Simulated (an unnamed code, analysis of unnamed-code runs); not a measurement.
Computed results, one entry a study.

```cif
data_k15br8o4
_symmetry_space_group_name_H-M 'P 1'
_symmetry_Int_Tables_number 1
_cell_length_a 9.9768
_cell_length_b 9.9768
_cell_length_c 8.7163
_cell_angle_alpha 106.628
_cell_angle_beta 106.628
_cell_angle_gamma 90.000
_cell_volume 793.37
loop_
_atom_site_label
_atom_site_type_symbol
_atom_site_fract_x
_atom_site_fract_y
_atom_site_fract_z
_atom_site_occupancy
K1 K 0.08413 0.08068 0.31689 1
K2 K 0.24926 0.00041 0.99986 1
K3 K 0.98637 0.25680 0.01007 1
Br4 Br 0.17898 0.17070 0.71926 1
Br5 Br 0.32546 0.30836 0.29056 1
O6 O 0.99934 0.00307 0.00500 1
K7 K 0.03318 0.57744 0.30312 1
K8 K 0.24940 0.49985 0.99961 1
K9 K 0.41439 0.92001 0.68280 1
K10 K 0.98750 0.74790 0.00023 1
Br11 Br 0.17308 0.69179 0.70942 1
Br12 Br 0.31913 0.82971 0.28044 1
O13 O 0.00489 0.50221 0.00689 1
K14 K 0.57040 0.07108 0.30566 1
K15 K 0.74929 0.99993 0.99972 1
K16 K 0.87748 0.42638 0.71356 1
K17 K 0.51139 0.25265 0.99942 1
Br18 Br 0.67471 0.15971 0.70555 1
Br19 Br 0.82204 0.30847 0.30797 1
O20 O 0.49926 0.99758 0.99466 1
K21 K 0.62185 0.57436 0.28574 1
K22 K 0.46657 0.42310 0.69655 1
K23 K 0.92819 0.92927 0.69390 1
K24 K 0.51131 0.74372 0.98935 1
Br25 Br 0.67709 0.69234 0.69103 1
Br26 Br 0.82380 0.84081 0.29410 1
O27 O 0.49400 0.49823 0.99250 1
_calc_subject 'K4Br2O (I4/mmm), nudged elastic band: V_K hop (3.5 Å) (q = −1)'
_calc_method 'plane-wave PAW DFT, LDA; relaxation of all atoms of a defect supercell at fixed charge in a uniform background (and 3 further levels or steps)'
_calc_program 'unnamed code and analysis of the unnamed code runs 0.2.0'
_calc_settings_of_one_run 'cutoff 420 eV, 1×1×1 k-mesh, hop length ideal 3.50923 Å'
_calc_cost '6 runs, 14 min in all on 4 threads of Arm Neoverse N1, shared host (the runs of this entry)'
_calc_notes 'The cell carries charge −1 in a uniform background. One k-point samples the zone, so gaps and level spacings can miss the band edges. With an assumed prefactor of 1e13 per second it gives one hop a second along this one path at about 150 K; whether such hops link up through the crystal wasn’t checked.'
_calc_barrier_forward '0.39 eV'
_calc_barrier_backward '0.08 eV'
_calc_end_less_start '0.31 eV'
_calc_hop_length '3.05 Å'
_calc_band_iterations_as_the_log_counts_them '17'
_calc_barrier_from_single_points_lda_denser_k_mesh '0.39 eV'
```

[Logs are printed without paths, hosts, clocks, repeated set-up lines and the standing remarks that a program may print on its own settings, such as how far it seeks lower states.]

[Hosts, paths, dates, database ids (printed as entryN), source tags and the programs' standing remarks are cut or masked in the printed files.]
